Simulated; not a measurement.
## H_i (bond centre, by S) in MgSc2S4 (Fd-3m), charge −1

Aim: the structure, spin and electronic states of H_i (bond centre, by S) in MgSc2S4 (Fd-3m) with charge −1. The model is a cell of 56 host atoms with 1 H put in.

Program: an electronic-structure code. Level of theory: plane-wave PAW DFT, PBEsol; relaxation and single points of a defect supercell at fixed charge in a uniform background. Results are calculated unless marked as measured.

### 1. Starting point

The cell holds 57 atoms: 8 Mg, 16 Sc, 32 S and 1 H. Its edges and angles: a = 10.581 Å, b = 10.581 Å, c = 10.581 Å, α = 90.0°, β = 90.0°, γ = 90.0°. It derives from MgSc2S4 (space group Fd-3m). Nearest the centre at fractional (0.316, 0.684, 0.684): H57 at 0.00 Å, Mg6 at 1.22 Å, S26 at 1.22 Å, S42 at 3.07 Å, S38 at 3.07 Å, S54 at 3.07 Å, Sc12 at 3.38 Å, Sc13 at 3.38 Å. The cell carries charge −1.

The host's dielectric constants go in as inputs: 6.61 for the electrons alone, 15.67 with the ions, computed on the host (DFPT, PBEsol).

The cell's shortest repeat is 10.6 Å.

The total moment is held at 2 μB.

### 2. Geometry, PBEsol

Random displacements of about 0.05 Å break the site symmetry at the start, so that the relaxation can reach a distorted minimum if there is one. Forces are taken at one point at (¼, ¼, ¼). The cell holds 1 electron more than the neutral one, with a uniform background that keeps it neutral on the whole. The moment is locked at 2 μB to get this spin state; other moments, where tried, are runs of their own.

qm1_M2.relax/input.yaml

```yaml
crystal:
  lattice:
    - [10.58071308, 0.0, 0.0]
    - [0.0, 10.58071308, 0.0]
    - [0.0, 0.0, 10.58071308]
  atoms:
    - { symbol: Mg, position: [0.0, 0.0, 0.0] }
    - { symbol: Mg, position: [0.0, 0.5, 0.5] }
    - { symbol: Mg, position: [0.5, 0.0, 0.5] }
    - { symbol: Mg, position: [0.5, 0.5, 0.0] }
    - { symbol: Mg, position: [0.25, 0.25, 0.25] }
    - { symbol: Mg, position: [0.25, 0.75, 0.75] }
    - { symbol: Mg, position: [0.75, 0.25, 0.75] }
    - { symbol: Mg, position: [0.75, 0.75, 0.25] }
    - { symbol: Sc, position: [0.125, 0.125, 0.625] }
    - { symbol: Sc, position: [0.125, 0.625, 0.125] }
    - { symbol: Sc, position: [0.625, 0.125, 0.125] }
    - { symbol: Sc, position: [0.625, 0.625, 0.625] }
    - { symbol: Sc, position: [0.375, 0.375, 0.625] }
    - { symbol: Sc, position: [0.375, 0.875, 0.125] }
    - { symbol: Sc, position: [0.875, 0.375, 0.125] }
    - { symbol: Sc, position: [0.875, 0.875, 0.625] }
    - { symbol: Sc, position: [0.375, 0.125, 0.875] }
    - { symbol: Sc, position: [0.375, 0.625, 0.375] }
    - { symbol: Sc, position: [0.875, 0.125, 0.375] }
    - { symbol: Sc, position: [0.875, 0.625, 0.875] }
    - { symbol: Sc, position: [0.125, 0.375, 0.875] }
    - { symbol: Sc, position: [0.125, 0.875, 0.375] }
    - { symbol: Sc, position: [0.625, 0.375, 0.375] }
    - { symbol: Sc, position: [0.625, 0.875, 0.875] }
    - { symbol: S, position: [0.38308278, 0.11691722, 0.11691722] }
    - { symbol: S, position: [0.38308278, 0.61691722, 0.61691722] }
    - { symbol: S, position: [0.88308278, 0.11691722, 0.61691722] }
    - { symbol: S, position: [0.88308278, 0.61691722, 0.11691722] }
    - { symbol: S, position: [0.36691722, 0.36691722, 0.86691722] }
    - { symbol: S, position: [0.36691722, 0.86691722, 0.36691722] }
    - { symbol: S, position: [0.86691722, 0.36691722, 0.36691722] }
    - { symbol: S, position: [0.86691722, 0.86691722, 0.86691722] }
    - { symbol: S, position: [0.36691722, 0.13308278, 0.63308278] }
    - { symbol: S, position: [0.36691722, 0.63308278, 0.13308278] }
    - { symbol: S, position: [0.86691722, 0.13308278, 0.13308278] }
    - { symbol: S, position: [0.86691722, 0.63308278, 0.63308278] }
    - { symbol: S, position: [0.11691722, 0.11691722, 0.38308278] }
    - { symbol: S, position: [0.11691722, 0.61691722, 0.88308278] }
    - { symbol: S, position: [0.61691722, 0.11691722, 0.88308278] }
    - { symbol: S, position: [0.61691722, 0.61691722, 0.38308278] }
    - { symbol: S, position: [0.38308278, 0.38308278, 0.38308278] }
    - { symbol: S, position: [0.38308278, 0.88308278, 0.88308278] }
    - { symbol: S, position: [0.88308278, 0.38308278, 0.88308278] }
    - { symbol: S, position: [0.88308278, 0.88308278, 0.38308278] }
    - { symbol: S, position: [0.13308278, 0.36691722, 0.63308278] }
    - { symbol: S, position: [0.13308278, 0.86691722, 0.13308278] }
    - { symbol: S, position: [0.63308278, 0.36691722, 0.13308278] }
    - { symbol: S, position: [0.63308278, 0.86691722, 0.63308278] }
    - { symbol: S, position: [0.13308278, 0.13308278, 0.86691722] }
    - { symbol: S, position: [0.13308278, 0.63308278, 0.36691722] }
    - { symbol: S, position: [0.63308278, 0.13308278, 0.36691722] }
    - { symbol: S, position: [0.63308278, 0.63308278, 0.86691722] }
    - { symbol: S, position: [0.11691722, 0.38308278, 0.11691722] }
    - { symbol: S, position: [0.11691722, 0.88308278, 0.61691722] }
    - { symbol: S, position: [0.61691722, 0.38308278, 0.61691722] }
    - { symbol: S, position: [0.61691722, 0.88308278, 0.11691722] }
  supercell: [1, 1, 1]
  defects:
    - { interstitial: { symbol: H, position: [0.316325, 0.683675, 0.683675] } }
total_charge: -1
basis:
  ecutwfc: 420
  xc_grid: 2
hamiltonian:
  xc: pbesol
kpoints:
  mp_grid: { grid: [1, 1, 1], shift: [0.25, 0.25, 0.25] }
magnetization:
  spin_polarized: true
  initial_magnetization: 2
  spin_locking: { lock_magnetization: hard }
scf:
  occupations: { method: fixed }
  max_iter: 60
output:
  forces: true
  charged_corrections: { epsilon: 6.61, static_epsilon: 15.67 }
relax:
  f_tol: 0.02
  max_steps: 80
  random_displacement: { amplitude: 0.05, seed: 3902 }
checkpoint:
  write: "../qm1_M2.relax.run"
  compress: false
  write_wavefunctions: true
  write_every: 100000
```

Started as:

```bash
> dft run input.yaml --threads 4 --pin off --max-ram 7536MiB --backend cpu --events-out ev --progress --plain --runs-dir out
```

Numbers of over 12 decimals in the logs are rounded to 6 here.

Output:

```text
[... repeated set-up lines and file paths are left out, and long positions are rounded to six places ...]
Engine: dft, aarch64-unknown-linux-gnu
Pseudopotentials: kind: paw
Pseudopotential: Mg, paw, valence charge 10, recommended cutoff 420 eV (normal), Mg.paw
Pseudopotential: Sc, paw, valence charge 11, recommended cutoff 420 eV (normal), Sc.paw
Pseudopotential: S, paw, valence charge 6, recommended cutoff 420 eV (normal), S.paw
Pseudopotential: H, paw, valence charge 1, recommended cutoff 420 eV (normal), H.paw
Functional definition: PBEsol
  exchange = pbesol_x
  correlation = pbesol_c
Crystal: 57 atoms, lattice volume = 1184.527 Å³
Basis set: ecut = 420 eV, 23031 PW (Γ), exchange–correlation on 144×144×144 points (8 copies of the dense FFT grid, shifted against one another)
Bands: 283, of which v1, the nominal top of the filled ones, is band 225 counted from 1 (224 counted from 0)
Symmetry: 1 space group operations
k-points: 1
Non-local potential: Mg, projectors of the file, l = 0: 3, l = 1: 2, l = 2: 1
Non-local potential: Sc, projectors of the file, l = 0: 3, l = 1: 2, l = 2: 3, l = 3: 1
Non-local potential: S, projectors of the file, l = 0: 2, l = 1: 2, l = 2: 2
Non-local potential: H, projectors of the file, l = 0: 2, l = 1: 1
PAW form: soft (Blöchl's): semilocal exchange-correlation on the pseudo side does not see the compensation charge
PAW frozen core: Mg, regenerated for the run's functional, and the local potential with it (the file was generated under x = pbe(κ = 0.804, μ = 0.219515), c = pbe(β = 0.066725))
PAW frozen core: Sc, regenerated for the run's functional, and the local potential with it (the file was generated under x = pbe(κ = 0.804, μ = 0.219515), c = pbe(β = 0.066725))
PAW frozen core: S, regenerated for the run's functional, and the local potential with it (the file was generated under x = pbe(κ = 0.804, μ = 0.219515), c = pbe(β = 0.066725))
PAW one-centre angular grid: Mg, 110 points (default); XC on 64 Gauss nodes
PAW one-centre angular grid: Sc, 590 points (default); XC on 64 Gauss nodes
PAW one-centre angular grid: S, 110 points (default); XC on 64 Gauss nodes
PAW one-centre angular grid: H, 110 points (default); XC on 64 Gauss nodes
Initial density: superposition of atomic densities (chi_scale 0.1, normalization cell, long waves kept (reshape's long-wave potential 0.02 eV rms))
Starting moments: Σ|m| = 2 μB on 57 of 57 sites
Initial wavefunctions: pseudopotential atomic-orbital guess
Functional: x = pbesol(κ = 0.804, μ = 0.123457), c = pbesol(β = 0.046)
SCF iter   1: F=—  HF=-77507.093528 eV  |F-HF|=—  |Δ(HF+E_count)|=         —  Δρ=1.91e-2 (↑1.88e-2 ↓1.91e-2)  dr2=3.69e1  dr2_m=5.20e-2  M=2.000 μB ∫|m|=2.001 μB  β_m=0.30  ethr=3.10e-3  ⟨swp⟩=4.0  Hψ=1574  notcnv=0  defer=106
preconditioner: auto → Resta (q_TF=auto, 2.322 Å⁻¹)  ε∞=6.7  [insulator: Δε(μ)=0.024 eV  Ē_g=7.249 eV  n_scr=250 (ndim 8)  ℏωp=17.3 eV  f_vac=0.000  ε∞_Penn≈6.7]
spin=Collinear: Resta preconditioning applied to the charge; magnetization (m = ρ↑ − ρ↓) channel mixes plain (no charge-response kernel on spin).
SCF iter   2: F=—  HF=-77502.530313 eV  |F-HF|=—  |Δ(HF+E_count)|=    4.56e0  Δρ=1.30e-2 (↑1.25e-2 ↓1.30e-2)  dr2=1.54e1  dr2_m=2.85e-2  M=2.000 μB ∫|m|=2.003 μB  β_m=0.56  ethr=3.10e-3  ⟨swp⟩=3.0  Hψ=618  notcnv=0  defer=107
SCF iter   3: F=—  HF=-77499.591626 eV  |F-HF|=—  |Δ(HF+E_count)|=    2.94e0  Δρ=3.81e-3 (↑3.81e-3 ↓3.74e-3)  dr2=1.09e0  dr2_m=2.73e-3  M=2.000 μB ∫|m|=2.065 μB  β_m=0.61  ethr=3.10e-3  ⟨swp⟩=3.0  Hψ=731  notcnv=0  defer=110
SCF iter   4: F=—  HF=-77499.512601 eV  |F-HF|=—  |Δ(HF+E_count)|=   7.90e-2  Δρ=1.75e-3 (↑1.75e-3 ↓1.40e-3)  dr2=2.05e-1  dr2_m=2.20e-3  M=2.000 μB ∫|m|=2.114 μB  β_m=0.72  ethr=2.41e-4  ⟨swp⟩=3.5  Hψ=805  notcnv=0  defer=112
SCF iter   5: F=—  HF=-77499.541102 eV  |F-HF|=—  |Δ(HF+E_count)|=   2.85e-2  Δρ=1.37e-3 (↑1.37e-3 ↓7.23e-4)  dr2=1.19e-1  dr2_m=2.32e-3  M=2.000 μB ∫|m|=2.129 μB  β_m=0.66  ethr=4.56e-5  ⟨swp⟩=3.5  Hψ=950  notcnv=0  defer=112
SCF iter   6: F=—  HF=-77499.542574 eV  |F-HF|=—  |Δ(HF+E_count)|=   1.47e-3  Δρ=3.33e-4 (↑3.33e-4 ↓3.20e-4)  dr2=6.04e-3  dr2_m=2.71e-5  M=2.000 μB ∫|m|=2.137 μB  β_m=0.83  ethr=2.65e-5  ⟨swp⟩=4.0  Hψ=891  notcnv=0  defer=112
SCF iter   7: F=—  HF=-77499.550263 eV  |F-HF|=—  |Δ(HF+E_count)|=   7.69e-3  Δρ=2.58e-4 (↑2.58e-4 ↓1.43e-4)  dr2=4.32e-3  dr2_m=7.32e-5  M=2.000 μB ∫|m|=2.135 μB  β_m=0.72  ethr=1.34e-6  ⟨swp⟩=2.0  Hψ=861  notcnv=0  defer=112
SCF iter   8: F=—  HF=-77499.550566 eV  |F-HF|=—  |Δ(HF+E_count)|=   3.03e-4  Δρ=7.51e-5 (↑7.51e-5 ↓5.29e-5)  dr2=3.20e-4  dr2_m=7.43e-6  M=2.000 μB ∫|m|=2.135 μB  β_m=0.81  ethr=9.59e-7  ⟨swp⟩=3.0  Hψ=658  notcnv=0  defer=112
SCF iter   9: F=—  HF=-77499.550693 eV  |F-HF|=—  |Δ(HF+E_count)|=   1.27e-4  Δρ=3.76e-5 (↑3.76e-5 ↓2.26e-5)  dr2=7.08e-5  dr2_m=1.60e-6  M=2.000 μB ∫|m|=2.134 μB  β_m=0.79  ethr=7.11e-8  ⟨swp⟩=2.5  Hψ=735  notcnv=0  defer=112
SCF iter  10: F=—  HF=-77499.550711 eV  |F-HF|=—  |Δ(HF+E_count)|=   1.80e-5  Δρ=1.56e-5 (↑1.56e-5 ↓9.55e-6)  dr2=9.50e-6  dr2_m=3.23e-7  M=2.000 μB ∫|m|=2.133 μB  β_m=0.83  ethr=2.22e-9  ⟨swp⟩=2.5  Hψ=1844  notcnv=0
SCF iter  11: F=—  HF=-77499.550716 eV  |F-HF|=—  |Δ(HF+E_count)|=   4.88e-6  Δρ=8.16e-6 (↑8.16e-6 ↓4.19e-6)  dr2=2.51e-6  dr2_m=1.03e-7  M=2.000 μB ∫|m|=2.133 μB  β_m=0.82  ethr=2.11e-9  ⟨swp⟩=3.5  Hψ=1344  notcnv=0
SCF iter  12: F=-77499.550716 eV  HF=-77499.550716 eV  |F-HF|=2.21e-7  |Δ(HF+E_count)|=   4.32e-7  Δρ=4.45e-6 (↑4.45e-6 ↓1.68e-6)  dr2=5.49e-7  dr2_m=3.89e-8  M=2.000 μB ∫|m|=2.133 μB  ethr=5.58e-10  ⟨swp⟩=3.0  Hψ=1167  notcnv=0
SCF 1 converged in 12 iterations: F = -77499.550716 eV  dr2 = 5.49e-7
  greatest PAW one-centre occupation: 1.001 electrons in one spin orbital (limit 2), on the Mg atom at site 5 (counted from 0), in its partial waves of l = 1
relax step   1: F+E_penalty+E_count = -77499.55071576 eV  Δ(F+E_penalty+E_count) = +0.000e0 eV  max|allowed force component| = 5.398e0 eV/Å  Δτ_max = 0.0000 Å  (12 SCF iters, dr2 threshold 1.00e-5 eV, accepted)
[... the SCF cycles and remarks between the steps are left out from here to the last step ...]
relax step   2: F+E_penalty+E_count = -77501.37413196 eV  Δ(F+E_penalty+E_count) = -1.823e0 eV  max|allowed force component| = 3.330e0 eV/Å  Δτ_max = 0.1421 Å  (9 SCF iters, dr2 threshold 1.00e-4 eV, accepted)
relax step   3: F+E_penalty+E_count = -77502.26481812 eV  Δ(F+E_penalty+E_count) = -8.907e-1 eV  max|allowed force component| = 2.154e0 eV/Å  Δτ_max = 0.2000 Å  (7 SCF iters, dr2 threshold 1.00e-4 eV, accepted)
[...]
relax step  15: F+E_penalty+E_count = -77503.43479506 eV  Δ(F+E_penalty+E_count) = +4.263e-3 eV  max|allowed force component| = 9.875e-2 eV/Å  Δτ_max = 0.0311 Å  (10 SCF iters, rejected (line search))
SCF iter   1: F=—  HF=-77503.440443 eV  |F-HF|=—  |Δ(HF+E_count)|=         —  Δρ=2.74e-4 (↑2.71e-4 ↓2.74e-4)  dr2=4.43e-3  dr2_m=3.53e-5  M=2.000 μB ∫|m|=2.143 μB  β_m=0.30  ethr=1.01e-5  ⟨swp⟩=5.0  Hψ=1042  notcnv=0  defer=112
SCF iter   2: F=—  HF=-77503.439953 eV  |F-HF|=—  |Δ(HF+E_count)|=   4.91e-4  Δρ=2.05e-4 (↑2.05e-4 ↓2.03e-4)  dr2=2.21e-3  dr2_m=2.60e-5  M=2.000 μB ∫|m|=2.143 μB  β_m=0.65  ethr=9.83e-7  ⟨swp⟩=1.0  Hψ=604  notcnv=0  defer=109
SCF iter   3: F=—  HF=-77503.439555 eV  |F-HF|=—  |Δ(HF+E_count)|=   3.97e-4  Δρ=7.52e-5 (↑7.52e-5 ↓4.77e-5)  dr2=3.33e-4  dr2_m=5.91e-6  M=2.000 μB ∫|m|=2.144 μB  β_m=0.60  ethr=4.91e-7  ⟨swp⟩=2.0  Hψ=892  notcnv=0  defer=109
SCF iter   4: F=—  HF=-77503.439535 eV  |F-HF|=—  |Δ(HF+E_count)|=   2.01e-5  Δρ=3.77e-5 (↑3.77e-5 ↓1.81e-5)  dr2=4.06e-5  dr2_m=2.81e-6  M=2.000 μB ∫|m|=2.144 μB  β_m=0.69  ethr=7.39e-8  ⟨swp⟩=2.0  Hψ=893  notcnv=0  defer=106
SCF iter   5: F=—  HF=-77503.440475 eV  |F-HF|=—  |Δ(HF+E_count)|=   9.39e-4  Δρ=1.85e-5 (↑1.85e-5 ↓8.02e-6)  dr2=8.91e-6  dr2_m=6.72e-7  M=2.000 μB ∫|m|=2.144 μB  β_m=0.75  ethr=9.02e-9  ⟨swp⟩=2.5  Hψ=689  notcnv=0  defer=106
SCF iter   6: F=—  HF=-77503.440477 eV  |F-HF|=—  |Δ(HF+E_count)|=   2.38e-6  Δρ=1.05e-5 (↑1.05e-5 ↓2.94e-6)  dr2=2.72e-6  dr2_m=2.49e-7  M=2.000 μB ∫|m|=2.144 μB  β_m=0.87  ethr=1.98e-9  ⟨swp⟩=2.0  Hψ=854  notcnv=0  defer=106
SCF iter   7: F=—  HF=-77503.440478 eV  |F-HF|=—  |Δ(HF+E_count)|=   7.14e-7  Δρ=5.61e-6 (↑5.61e-6 ↓2.16e-6)  dr2=1.36e-6  dr2_m=5.29e-8  M=2.000 μB ∫|m|=2.144 μB  β_m=0.85  ethr=6.04e-10  ⟨swp⟩=2.5  Hψ=894  notcnv=0  defer=106
SCF iter   8: F=—  HF=-77503.440478 eV  |F-HF|=—  |Δ(HF+E_count)|=   4.07e-8  Δρ=2.59e-6 (↑2.59e-6 ↓1.14e-6)  dr2=3.76e-7  dr2_m=1.01e-8  M=2.000 μB ∫|m|=2.144 μB  β_m=0.78  ethr=3.03e-10  ⟨swp⟩=2.5  Hψ=894  notcnv=0  defer=106
iter 9 did not close the SCF: its close was put off for a magnetic moment that had not settled (scf_convergence_deferred on its scf_iter line)
SCF iter   9: F=-77503.440478 eV  HF=-77503.440478 eV  |F-HF|=3.40e-8  |Δ(HF+E_count)|=   2.35e-8  Δρ=8.31e-7 (↑8.31e-7 ↓5.15e-7)  dr2=4.71e-8  dr2_m=5.44e-10  M=2.000 μB ∫|m|=2.144 μB  β_m=0.74  ethr=2.22e-11  ⟨swp⟩=2.0  Hψ=1859  notcnv=0
SCF iter  10: F=-77503.440478 eV  HF=-77503.440478 eV  |F-HF|=1.44e-9  |Δ(HF+E_count)|=   3.38e-9  Δρ=3.07e-7 (↑3.07e-7 ↓2.27e-7)  dr2=5.29e-9  dr2_m=9.30e-11  M=2.000 μB ∫|m|=2.144 μB  ethr=1.05e-11  ⟨swp⟩=1.5  Hψ=1386  notcnv=0
SCF 16 converged in 10 iterations: F = -77503.440478 eV  dr2 = 5.29e-9
relax step  16: F+E_penalty+E_count = -77503.44047763 eV  Δ(F+E_penalty+E_count) = -1.420e-3 eV  max|allowed force component| = 8.546e-3 eV/Å  Δτ_max = 0.0153 Å  (10 SCF iters, accepted)
NSCF: frozen V_eff on 1 k-points
the band table was solved once a step of the walk had ended and its energy, with any forces and stress, was formed, with the checks that follow a solve (2395 applications of the Hamiltonian). They found nothing against the state; [...]
SCF converged after 10 iterations
Stability checked in part: among states of this total moment the steps that led to this state did not find it unstable. No probe was made; neither looks for a lower state of another moment (fixed_total_moment; see scf.lower_state_search)
Magnetization: 2.0000 μB (226.0000 up, 224.0000 down)
Absolute magnetization: 2.1447 μB (∫|ρ↑−ρ↓|, with the PAW one-centre terms)
Spin contamination: 0.0016 ħ² per cell (⟨S²⟩ above its minimum at these occupations)
Per-site moments (μB) at R_I (Å): [(0.00460192, 0.961369), (0.00800553, 1.002965), (0.00717736, 1.003419), [... 54 left out ...]
Free energy (F): -77503.440478 eV
Harris-Foulkes:  -77503.440478 eV  (|F-HF|=1.44e-9)
Internal energy: -77503.440478 eV  (E = F + TS)
E sigma→0 (E₀):  -77503.440478 eV
Fermi energy:    7.854276 (↑ 7.877459, ↓ 5.793828) eV
--- Per-component energies (eV) ---
  E_band       = -5794.538924
  E_kinetic    = 8271.928329
  E_local      = -33626.214498  (includes V_loc(G=0)·N_el)
  E_nonlocal   = 2984.480988
  E_hartree    = 12004.285879
  E_xc         = -5015.817112
  E_vxc        = -5225.000345  (∫ρ·V_xc dr)
  E_paw        = -35844.787549  (= ΣΔE_a)
  E_vpaw       = -2208.304287  (= ΣTr[D̂ρ^β])
  E_aug_tail   = -0.000917  (compensation charges beyond the density's cutoff)
  E_ewald      = -26281.833275
  E_core_change = 4.517676  (= ΣΔE_core)
  E_smearing   = -0.000000  (= −TS)
  E_closure    = -0.000000  (closes the sum)
  E_deformation_potential = -13.527391  (in the stress; not in F)
  Σ components = -77503.440478   (vs F -77503.440478, Δ=0.00e0)
--- Forces (eV/Å), atoms counted from 1 ---
  atom   1  Mg     0.00332037    -0.00364372    -0.00383868
  atom   2  Mg    -0.00084001    -0.00105474    -0.00131540
  [... 3 atoms left out ...]
  atom   6  Mg    -0.00149394     0.00049279     0.00147845
  [... 5 atoms left out ...]
  atom  12  Sc    -0.00072122    -0.00302222     0.00067841
  atom  13  Sc     0.00057226     0.00353064    -0.00147662
  [... 4 atoms left out ...]
  atom  18  Sc     0.00250775    -0.00075404     0.00085602
  [... 7 atoms left out ...]
  atom  26  S     -0.00537797     0.00252616     0.00854610
  [... 11 atoms left out ...]
  atom  38  S      0.00162689     0.00178603    -0.00498989
  [... 3 atoms left out ...]
  atom  42  S     -0.00101830    -0.00079440    -0.00482715
  [... 2 atoms left out ...]
  atom  45  S      0.00198291    -0.00139634    -0.00343260
  [... 8 atoms left out ...]
  atom  54  S      0.00298988     0.00110165    -0.00033524
  [... 2 atoms left out ...]
  atom  57  H      0.00626114    -0.00714745    -0.00340325
  max |Σ_I F_I| component: 8.76e-6 eV/Å
--- Charged-cell corrections in eV (Makov–Payne, q = -1.000 e, ε = 15.670) ---
  F (periodic)     = -77503.440478  (uncorrected; the corrections below are reported, never added to it)
  E_corr1          = +0.123209  (monopole, q²α_M/2εL)
  F Makov-Payne    = -77503.317269  (F + E_corr1; no measured alignment; for a localised charge, not one spread in a band: unchecked)
  no potential alignment in this run, which stands beside a crystal: run the host's input off dft write-host-input, and read the two finished runs by dft place-levels (neither reads a slab, a wire or a sheet, whose cell leaves a vacuum)
--- Band table (eV) ---
  k-point 0 ↑: bands = ["-68.9327", "-68.4988", "-68.4009", "-68.3950", [... 275 left out ...] "10.1713", "10.2036", "10.2086", "10.2762"]
  k-point 0 ↓: bands = ["-68.9314", "-68.4963", "-68.3970", "-68.3916", [... 275 left out ...] "10.2168", "10.2424", "10.2538", "10.3171"]
--- Relaxed structure (16 steps of the walk, 15 accepted, 0 SCFs on fresh bases) ---
  F+E_penalty+E_count = -77503.44047763 eV   max|allowed force component| = 8.546e-3 eV/Å
  atoms:
    - { symbol: Mg, position: [-0.011754, 0.012053, 0.011904] }
    - { symbol: Mg, position: [0.004843, 0.498685, 0.498442] }
    [... 3 atoms left out ...]
    - { symbol: Mg, position: [0.154079, 0.844953, 0.844824] }
    [... 5 atoms left out ...]
    - { symbol: Sc, position: [0.634853, 0.626362, 0.625824] }
    - { symbol: Sc, position: [0.373436, 0.365487, 0.625899] }
    [... 4 atoms left out ...]
    - { symbol: Sc, position: [0.373937, 0.625858, 0.364920] }
    [... 7 atoms left out ...]
    - { symbol: S, position: [0.387285, 0.612450, 0.611462] }
    [... 11 atoms left out ...]
    - { symbol: S, position: [0.123758, 0.613679, 0.877487] }
    [... 3 atoms left out ...]
    - { symbol: S, position: [0.384892, 0.877346, 0.877355] }
    [... 2 atoms left out ...]
    - { symbol: S, position: [0.132249, 0.361532, 0.632807] }
    [... 8 atoms left out ...]
    - { symbol: S, position: [0.123526, 0.877378, 0.613650] }
    [... 2 atoms left out ...]
    - { symbol: H, position: [0.311388, 0.687686, 0.684390] }
```

Elapsed: 9.6 min, on 4 threads of Arm Neoverse V1, shared host; peak memory 3.5 GiB; 38 min of CPU time.

Relaxation path:

```csv
step,energy less that of the first step (eV),largest force component (eV/Å)
1,0.0000,5.3976
2,-1.8234,3.3301
3,-2.7141,2.1537
4,-3.2234,0.9042
5,-3.3733,0.6017
6,-3.4724,0.4478
7,-3.5635,0.3040
8,-3.6432,0.2237
9,-3.7185,0.1815
10,-3.7983,0.1565
11,-3.8550,0.1075
12,-3.8744,0.0881
13,-3.8804,0.2225
14,-3.8883,0.0398
15,-3.8841,0.0988
16,-3.8898,0.0085
```

Relaxation step 15 was tried and not accepted.

The atoms that moved most (Å, from the sites as typed, ahead of the random displacement, the mean shift of all atoms taken out):

```csv
atom,dx,dy,dz,length
Mg6,-1.011,1.002,1.004,1.742
Mg1,-0.121,0.125,0.126,0.215
S32,0.199,-0.020,-0.021,0.201
S49,0.013,-0.176,-0.019,0.178
S46,0.010,-0.019,-0.168,0.170
Sc12,0.108,0.012,0.009,0.109
Sc18,-0.008,0.007,-0.106,0.107
S35,-0.057,0.065,0.062,0.107
```

The largest force component ends at 0.0085 eV/Å, within the tolerance of 0.02 eV/Å. The energy fell by 3.89 eV, counted from the randomly displaced start.

Neighbours of H57 at the end:

```csv
atom,distance (Å)
S26,1.369
Mg6,2.902
S54,2.922
S38,2.954
S42,2.967
Sc18,3.506
Sc13,3.526
Sc12,3.538
```

(Part 1 of 2 ends here.)

[Logs are printed without paths, hosts, clocks, repeated set-up lines and the standing remarks that a program may print on its own settings, such as how far it seeks lower states.]

[Hosts, paths, dates, database ids (printed as entryN), source tags and the programs' standing remarks are cut or masked in the printed files.]

[A defect's name tells the site on which it was built; relaxed atoms can leave that site.]

[For some hosts the program warned that the k-mesh of the response run may be too coarse for force constants and the static dielectric constant; such warnings are not shown here.]
